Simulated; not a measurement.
## TiO2 (Anatase, I4_1/amd): mode 14 B1g against volume, fitted and tested on a withheld row

System: TiO2 (Anatase, I4_1/amd), 4 O and 2 Ti in the cell. From the study “Phonons of TiO2 (Anatase, I4_1/amd) against volume”.

Method: DFT LDA, scalar-relativistic, plane waves, PAW; PAW set soft_1. Settings shared by all rows: cutoff 420 eV. These are harmonic frequencies at zero temperature: anharmonic shifts, linewidths and thermal expansion are left out. The PAW files were made for PBE; the program adapts parts of them to the functional of the run, but their partial waves stay those of PBE, an approximation that was not tested in this session. Only the zone centre was solved, so an instability at another wavevector cannot show here.

Without the LO-TO term; each mode is tracked from rest by its pattern, and modes that stay within 0.3 cm⁻¹ of each other stand once; shape and atoms are relaxed in each cell where symmetry leaves them free.

Results; the value marked ? is withheld:

```tsv
volume (Å³/atom)	mode 14 B1g (cm⁻¹)
9.9219	572.45
10.142	557.69
10.363	543.27
10.583	529.22
10.804	515.74
10.914	509.34
11.024	?
11.245	491.81
11.465	481.67
11.686	472.77
```

Fit the rows given and predict the mode 14 B1g at volume = 11.024 Å³/atom.

**Law.** A mode obeys ln ω = const − γ ln V where its Grüneisen parameter γ is constant; over this range γ drifts, so a cubic in u = ln(V/10.914) is fitted. In symbols, ln ω = c0 + c1 u + c2 u² + c3 u³, with mode 14 B1g in cm⁻¹.

**Fit.** Least squares on 9 rows gives c0 = 6.23317, c1 = -1.2137, c2 = 1.0885 and c3 = 10.2893.

```tsv
volume (Å³/atom)	ln ω	computed	fit	computed − fit
9.9219	6.3499	572.45	572.389	0.061
10.142	6.3238	557.69	557.802	-0.112
10.363	6.2976	543.27	543.232	0.038
10.583	6.2714	529.22	529.155	0.065
10.804	6.2456	515.74	515.721	0.019
10.914	6.2331	509.34	509.368	-0.028
11.245	6.1981	491.81	491.840	-0.030
11.465	6.1773	481.67	481.671	-0.001
11.686	6.1586	472.77	472.760	0.010
```

At u = 0 the slope gives γ = −c1 = 1.21, and γ changes by −2 c2 = -2.18 per unit of ln V.

**Prediction.** At volume = 11.024 Å³/atom, the fit gives ln ω = 6.2211, so the law predicts 503.266 cm⁻¹. The computed value is 503.19 cm⁻¹, 0.076 below the prediction (under 0.1 % of it). The row lies between fitted rows, so this is an interpolation.

Measured cost of this study's runs, whether or not they are used above (LDA, TiO2, 6 atoms, cutoff 420 eV), all on 4 threads of Intel Xeon Platinum 8375C at 2.90GHz (Ice Lake), shared host:

| run | k-mesh | runs | wall time |
| --- | --- | --- | --- |
| cell relaxation | 10×10×10 | 1 | 18 s |
| cell relaxation | 12×12×12 | 10 | 8.2 to 38 s each |
| DFPT phonons and Raman tensors | 12×12×12 | 1 | 11 min |
| DFPT phonons | 12×12×12 | 9 | 5.4 to 7 min each |

[Logs are printed without paths, hosts, clocks, repeated set-up lines and the standing remarks that a program may print on its own settings, such as how far it seeks lower states.]

[Hosts, paths, dates, database ids (printed as entryN), source tags and the programs' standing remarks are cut or masked in the printed files.]
